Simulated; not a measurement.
# The substitutional impurity F_O in ZrO2 (P2_1/c) at charge −1, part 2 of 2

Aim: the structure, spin and electronic states of F_O in ZrO2 (P2_1/c) with charge −1. The model is a cell of 96 host atoms with 1 O taken out and 1 F put in.

Plane-wave PAW DFT, r2SCAN; relaxation and single points of a defect supercell at fixed charge in a uniform background.

So far: The starting structure; Geometry, r2SCAN.

### 3. Levels and charges at this geometry

Level of this step: plane-wave PAW DFT, r2SCAN; single point of a charged defect supercell on the structure relaxed with r2SCAN; PAW set soft_1.

The relaxed structure is kept and the sampling changed to a 2×2×2 shifted mesh. This run also reports how far each state near the gap is spread.

The sampling is now a 2×2×2 shifted mesh.

The input, qm1.point/input.yaml:

```yaml
crystal:
  checkpoint: "../qm1.relax.run"
  host: checkpoint
total_charge: -1
basis:
  ecutwfc: 500
  xc_grid: 2
hamiltonian:
  xc: r2scan
  pseudopotentials: { kind: paw, paw: { folder: soft_1 } }
kpoints:
  mp_grid: { grid: [2, 2, 2], shift: [0.5, 0.5, 0.5] }
scf:
  occupations: { method: fermi_dirac, width: 0.01 }
  max_iter: 80
output:
  forces: true
  eigenvalues: true
  charged_corrections:
    epsilon: [[5.41, 0.0, 0.17], [0.0, 5.46, 0.0], [0.17, 0.0, 5.06]]
    static_epsilon: [[24.57, 0.0, 1.56], [0.0, 22.75, 0.0], [1.56, 0.0, 17.9]]
    defect_position: [0.465398, 0.416844, 0.577988]
  eigenstates: { localisation: true }
  populations: true
  band_densities: [{ bands: [v1, v1] }, { bands: [c1, c1] }]
  write_density: true
  write_potential: true
  volumetric_format: npy
checkpoint:
  read: "../qm1.relax.run"
  write: "../qm1.point.run"
  compress: false
  write_wavefunctions: false
  write_every: 100000
```

The run is started by

```bash
$ dft run input.yaml --threads 4 --pin off --max-ram 15073MiB --backend cpu --events-out ev --progress --plain --runs-dir out
```

Numbers of over 12 decimals in the logs are rounded to 6 here.

The log of the run:

```text
[...]
crystal.checkpoint: the structure is that of <dir>, a `relax` run, at its step 7: its result, under r2scan at a charge of -1 e; 96 atoms read, 0 with a starting moment; crystal.structure_sha256 for this input is
[...]
Crystal: 96 atoms, lattice volume = 1132.759 Å³
Basis set: ecut = 500 eV, 28759 PW (Γ), exchange–correlation on 160×160×160 points (8 copies of the dense FFT grid, shifted against one another)
Bands: 481, of which v1, the nominal top of the filled ones, is band 385 counted from 1 (384 counted from 0)
Symmetry: 1 space group operations
[...]
k-points: 4 of 8 (time reversal used)
[...]
SCF iter   8: F=-171049.803648 eV  HF=-171049.803648 eV  |F-HF|=2.62e-10  |Δ(HF+E_count)|=   1.53e-8  Δρ=9.14e-7  dr2=9.51e-9  dr2_τ=1.06e-9  ethr=1.30e-11  ⟨swp⟩=12.0  Hψ=11302  notcnv=0
SCF 1 converged in 8 iterations: F = -171049.803648 eV  dr2 = 9.51e-9
[...]
SCF converged after 8 iterations
Free energy (F): -171049.803648 eV
[...]
Internal energy: -171049.803426 eV  (E = F + TS)
E sigma→0 (E₀):  -171049.803537 eV
Entropy (-TS):   -0.000222 eV (-0.002 meV/atom)
Fermi energy:    14.335380 eV
[...]
--- Forces (eV/Å), atoms counted from 1 ---
  atom   1  Zr    -0.06106564     0.00525594     0.01053167
  atom   2  Zr    -0.04378216    -0.00339304     0.03032613
  [... 7 atoms left out ...]
  atom  10  O     -0.03576817    -0.07062030     0.00290573
  atom  11  O     -0.01268328    -0.00658679     0.00623961
  [... 2 atoms left out ...]
  atom  14  Zr    -0.03212201     0.02308951    -0.01240242
  [... 8 atoms left out ...]
  atom  23  O     -0.01803668    -0.00159973    -0.00377699
  atom  24  F      0.02400121     0.00204996     0.01383167
  [... 41 atoms left out ...]
  atom  66  O      0.02368416    -0.00607765     0.01146089
  [... 10 atoms left out ...]
  atom  77  O     -0.01097512     0.03000140     0.01201459
  [... 10 atoms left out ...]
  atom  88  Zr     0.04577284    -0.09228766    -0.01522461
  [... 1 atom left out ...]
  atom  90  O      0.01674001    -0.00705038    -0.00399689
  [... 6 atoms left out ...]
  max |Σ_I F_I| component: 1.82e-3 eV/Å
[...]
F Makov-Payne    = n/a  (the rows are of the electrons' constant alone; dft place-levels tells what screens the charge)
[...]
--- Band table (eV) ---
[...]
[... further k-points left out ...]
--- Löwdin populations: 96 sites ---
  site symbol       q [e]
     0     Zr     10.4676
     1     Zr     10.4713
  [... 7 atoms left out ...]
     9      O      6.7609
    10      O      6.7191
  [... 2 atoms left out ...]
    13     Zr     10.4740
  [... 8 atoms left out ...]
    22      O      6.7097
    23      F      7.4731
  [... 41 atoms left out ...]
    65      O      6.7108
  [... 10 atoms left out ...]
    76      O      6.7185
  [... 10 atoms left out ...]
    87     Zr     10.4989
  [... 1 atom left out ...]
    89      O      6.7056
  [... 6 atoms left out ...]
  spilling = 0.004142 (of n_electrons = 770.000000)
--- Band densities, each state counted as filled ---
  window                                       electrons  max residual (eV)  cut levels
  bands: [v1, v1]                               2.000000             1.5e-9           0
  bands: [c1, c1]                               2.000000             2.7e-5           0
```

Run time: 5.4 min. Hardware: 4 threads of Arm Neoverse V2, shared host; peak memory 11 GiB; 21 min of CPU time.

Under r2SCAN at a 2×2×2 shifted mesh the largest force component on this structure is 0.13 eV/Å, so it isn't at rest in these settings.

States next to the filling edge at the first k-point, on the run's own zero (eigenstates.tsv). The participation number counts the atoms that a state is spread over, of 96; bands count from 0.

```csv
spin,band,energy (eV),occupation,participation,largest share on,share
both,379,9.590,2.00,45.1,O11,0.04
both,380,9.673,2.00,63.6,O65,0.02
both,381,9.708,2.00,39.4,O71,0.04
both,382,9.849,2.00,19.7,O54,0.08
both,383,9.902,2.00,21.4,O17,0.06
both,384,14.249,2.00,55.0,Zr88,0.05
both,385,14.409,0.00,59.5,Zr26,0.03
both,386,14.503,0.00,63.8,Zr88,0.03
both,387,14.614,0.00,51.6,Zr3,0.04
both,388,14.632,0.00,41.0,Zr88,0.07
both,389,14.662,0.00,51.9,Zr88,0.06
```

Under r2SCAN at the first k-point of a 2×2×2 shifted mesh, the highest filled state is spread over 55 of 96 atoms, and the lowest empty one, 0.16 eV above it, is spread over 59 of 96 atoms.

Löwdin populations of the atoms near the centre, and their excess over far atoms of the same element, which can also hold differences between inequivalent host sites (the log counts sites from 0):

```csv
atom,distance from the centre (Å),electrons,excess
F24,0.06,7.473,-
Zr14,2.18,10.474,-0.005
Zr88,2.22,10.499,0.020
Zr1,2.26,10.468,-0.012
O10,2.43,6.761,0.034
O77,2.55,6.718,-0.008
O11,2.77,6.719,-0.008
O23,2.77,6.710,-0.017
```

Smooth density of the highest filled band in the ab plane at fractional z = 0.578, through the centre, with atoms of Zr and F and O within 0.45 Å of it.

Ten steps, logarithmic in the rise over the least value, from '0' (0.00 × 1e-2 Å⁻³) to '9' (3.11 × 1e-2 Å⁻³), each cell a mean:
```
12687565321123214775654321233
34687323333234324674233332244
33455212454312323443113454213
11233101366322101222102465232
10123333245454300233333255554
20134556524555301345555435554
10245555425432101456655245422
00356653145520002577652245310
00478752133310002589751122100
33489741111000244589732100002
56767765310002468877876310013
56677997420001357878997521023
22698676421012123798566532133
24788423332234214798424443234
33566312454212313565313554213
11344311465223201232103564233
20234432355454300122112245664
20234555424565300123334326765
10245665414333101234433134343
00356653145410002455421244200
00467641233210002466531133100
22478731100000222577421000001
46667654200002356666542100012
45667986310012345667874210013
```
Columns run along a (10.3 Å), rows up along b (10.5 Å). Atoms in or near the plane, at fractional coordinates: Zr at (0.14, 0.02), F at (0.47, 0.42), Zr at (0.14, 0.52), O at (0.46, 0.92), Zr at (0.64, 0.02), O at (0.97, 0.42), Zr at (0.65, 0.53), O at (0.96, 0.92).

Smooth density of the lowest empty band in the ab plane at fractional z = 0.578, through the centre, with atoms of Zr and F and O within 0.45 Å of it.

Values in units of 1e-2 Å⁻³, 13 rows by 16 columns, each cell a mean:
```
0.1 0.3 0.5 0.1 0.1 0.0 0.0 0.1 0.1 0.2 0.2 0.1 0.1 0.0 0.0 0.1
0.0 0.1 0.1 0.0 0.0 0.1 0.1 0.1 0.0 0.1 0.1 0.0 0.0 0.1 0.1 0.1
0.0 0.0 0.0 0.1 0.2 0.3 0.4 0.1 0.0 0.0 0.1 0.1 0.2 0.3 0.5 0.1
0.0 0.0 0.1 0.2 0.3 0.2 0.2 0.0 0.0 0.1 0.3 0.3 0.2 0.2 0.2 0.0
0.0 0.1 0.5 0.2 0.0 0.1 0.1 0.0 0.0 0.2 1.1 0.6 0.0 0.1 0.0 0.0
0.3 0.6 0.7 0.2 0.1 0.0 0.0 0.0 0.4 1.2 1.2 0.7 0.2 0.0 0.0 0.1
0.2 0.5 0.6 0.6 0.1 0.0 0.0 0.1 0.2 0.8 1.4 1.0 0.5 0.1 0.0 0.1
0.1 0.4 0.5 0.0 0.0 0.1 0.0 0.2 0.1 0.4 1.0 0.1 0.1 0.1 0.0 0.2
0.0 0.1 0.1 0.0 0.1 0.1 0.0 0.1 0.0 0.0 0.1 0.0 0.1 0.1 0.2 0.1
0.0 0.0 0.1 0.1 0.1 0.1 0.2 0.1 0.0 0.0 0.0 0.0 0.1 0.2 0.7 0.2
0.0 0.1 0.2 0.1 0.0 0.1 0.0 0.0 0.0 0.0 0.0 0.0 0.1 0.1 0.0 0.0
0.1 0.1 0.4 0.1 0.0 0.0 0.0 0.0 0.1 0.1 0.2 0.1 0.0 0.0 0.0 0.0
0.4 0.8 0.3 0.3 0.1 0.0 0.0 0.0 0.3 0.6 0.2 0.2 0.0 0.0 0.0 0.0
```
Columns run along a (10.3 Å), rows up along b (10.5 Å). Atoms in or near the plane, at fractional coordinates: Zr at (0.14, 0.02), F at (0.47, 0.42), Zr at (0.14, 0.52), O at (0.46, 0.92), Zr at (0.64, 0.02), O at (0.97, 0.42), Zr at (0.65, 0.53), O at (0.96, 0.92).

Valence density in the ab plane at fractional z = 0.578, through the centre, with atoms of Zr and F and O within 0.45 Å of it. It is the smooth field of the valence electrons, not physical close to the nuclei.

Ten steps, logarithmic in the rise over the least value, from '0' (0 e/Å³) to '9' (10 e/Å³), each cell a mean:
```
54577631101356654676521002467
74334322112479863333322113689
64211233222478753111233223578
32000123333345431001233333445
10000112355532110000123455422
10000001356531100000012466421
21100012345421111000012344311
22210113443211222110123432112
22222224543111222222234542111
12455434442100122466544432001
13677743221000114677643211001
34678752100022224677742101233
54567631100257743566531002467
75333322211479963233322113689
64211233321369862111233223578
32000123332234421001233333445
10000012345421100000123455432
10000012456521100000012566421
21100012355421221100012454321
22210123443212232100123432112
22222234543111222222235542111
12455434442100123455434431001
13677643221001125777532210001
34688752100123335787631101233
```
Columns run along a (10.3 Å), rows up along b (10.5 Å). Atoms in or near the plane, at fractional coordinates: Zr at (0.14, 0.02), F at (0.47, 0.42), Zr at (0.14, 0.52), O at (0.46, 0.92), Zr at (0.64, 0.02), O at (0.97, 0.42), Zr at (0.65, 0.53), O at (0.96, 0.92).

From the caveats of place-levels on the r2SCAN run of this state at a 2×2×2 shifted mesh, each cut to its opening words:

- charge −1: it parts from the run at its places by a charge that spreads by about 4.7 Å along one vector (1.8 Å or more is wide), by its potential at epsilon [[5.41, 0, [...]
- charge −1: a band-filling correction moves a carrier to the host's band edge, which changes its energy by -0.087 eV
- charge −1: its sublattices stand up to 0.0252 Å off the host's, which by the two runs' forces adds about +0.01 eV to its energy against the host's, and moves the band [...]
- charge −1: its displacements don't fall off away from the defect: farther atoms stand 0.014 Å off the host's places

### 4. What came out

```json
{
  "charge": "−1",
  "total moment": "none, the run has no spin polarisation",
  "energy gained in the first finished relaxation of this state as set up": "2.59 eV, from the randomly displaced start",
  "largest displacement from the ideal sites": "0.15 Å",
  "neighbours of F24": "Zr 2.17, Zr 2.20, Zr 2.31, O 2.49, O 2.56, O 2.73, O 2.78 Å",
  "move of F24 off its site": "0.07 Å",
  "highest filled state at the first k-point": "spread over 55 of 96 atoms",
  "lowest empty state at the first k-point": "0.16 eV above it, spread over 59 of 96 atoms"
}
```

At charge −1 the cell relaxes by 2.59 eV from its start (a figure that depends in part on that start) in its first finished relaxation; after the last one (r2SCAN) atoms stand up to 0.15 Å from the ideal sites; at the first k-point the highest filled state is spread over 55 of 96 atoms and the lowest empty one lies 0.16 eV above it. place-levels (r2SCAN) holds charge −1 at 0 μB (lowest) and 2 μB (0.07 eV over the lowest), and puts (0/−1) at 4.20 eV (with band filling) above the valence top, with a gap of 4.16 eV. The energy fell by 2.593 eV from the randomly displaced start; against the sites as typed, Zr88 ends farthest off, by 0.15 Å, once the mean shift is taken out. Against a neutral run at the same places, place-levels reads the difference in charge as wide (4.69 Å where it is widest against the cell, wide from 1.81 Å); the carrier so read can be that of either run. Under r2SCAN at a 2×2×2 shifted mesh, the place-levels run that reads this state adds a band-filling term of -0.09 eV, which it does where it finds carriers beyond a band edge of the host. Limits: r2SCAN makes the gap too small and tends to spread out bound carriers; force components of up to 0.13 eV/Å remain in a run at the final settings.

[Logs are printed without paths, hosts, clocks, repeated set-up lines and the standing remarks that a program may print on its own settings, such as how far it seeks lower states.]

[Hosts, paths, dates, database ids (printed as entryN), source tags and the programs' standing remarks are cut or masked in the printed files.]

[A defect's name tells the site on which it was built; relaxed atoms can leave that site.]

[For some hosts the program warned that the k-mesh of the response run may be too coarse for force constants and the static dielectric constant; such warnings are not shown here.]
